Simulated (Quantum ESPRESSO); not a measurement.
## LiF (Griceite): pressure against volume, fitted and tested on a withheld row

System: LiF (Griceite), 1 Li and 1 F in the cell, space group Fm-3m. From the study “LiF (Griceite): phonon deformation potentials, worked out”.

Method: DFT PBE, scalar-relativistic, plane waves, GBRV ultrasoft pseudopotentials (Quantum ESPRESSO 7.5). Settings shared by all rows: cutoff 55 Ry, 12×12×12 k-mesh, fixed occupations, SCF threshold 1.00e-12 Ry.

Each row is one run; the cell is scaled evenly and the fractional positions agree within 0.0002.

Computed values, one withheld (times on 4 MPI ranks of Arm Neoverse V2, shared host):

| volume (Å³/atom) | pressure (GPa) | time |
| --- | --- | --- |
| 7.8987 | 4.717 | 2.5 s |
| 8.1508 | 2.169 | 2.1 s |
| 8.4029 | -0.011 | 2.3 s |
| 8.655 | ? | 2.4 s |
| 8.9071 | -3.481 | 3 s |

What pressure should the row at volume = 8.655 Å³/atom hold? Fit a suitable law to the other rows.

**Law.** The bulk modulus is B = −dP/d ln V, and it changes with volume, so the pressure is fitted as a parabola in u = ln(V/8.4029). In symbols, P = c0 + c1 u + c2 u², with pressure in GPa.

**Fit.** Least squares on 4 rows gives c0 = -0.016815, c1 = -67.6886 and c2 = 141.708.

| volume (Å³/atom) | u | computed | fit | computed − fit |
| --- | --- | --- | --- | --- |
| 7.8987 | -0.061879 | 4.717 | 4.7143 | 0.0027 |
| 8.1508 | -0.030461 | 2.169 | 2.1765 | -0.0075 |
| 8.4029 | 0 | -0.011 | -0.0168 | 0.0058 |
| 8.9071 | 0.058272 | -3.481 | -3.4800 | -0.0010 |

At V = 8.4029, where u = 0, the slope gives B = −dP/d ln V = 67.7 GPa. The fit crosses zero pressure at u = -2.5e-4, V = 8.401 Å³/atom.

**Prediction.** At volume = 8.655 Å³/atom, u = 0.02956, so the law predicts -1.8939 GPa. The computed value is -1.880 GPa, 0.0139 above the prediction (0.7 % of it). The row lies between fitted rows, so this is an interpolation.

[Hosts, paths, dates, database ids (printed as entryN), source tags and the programs' standing remarks are cut or masked in the printed files.]
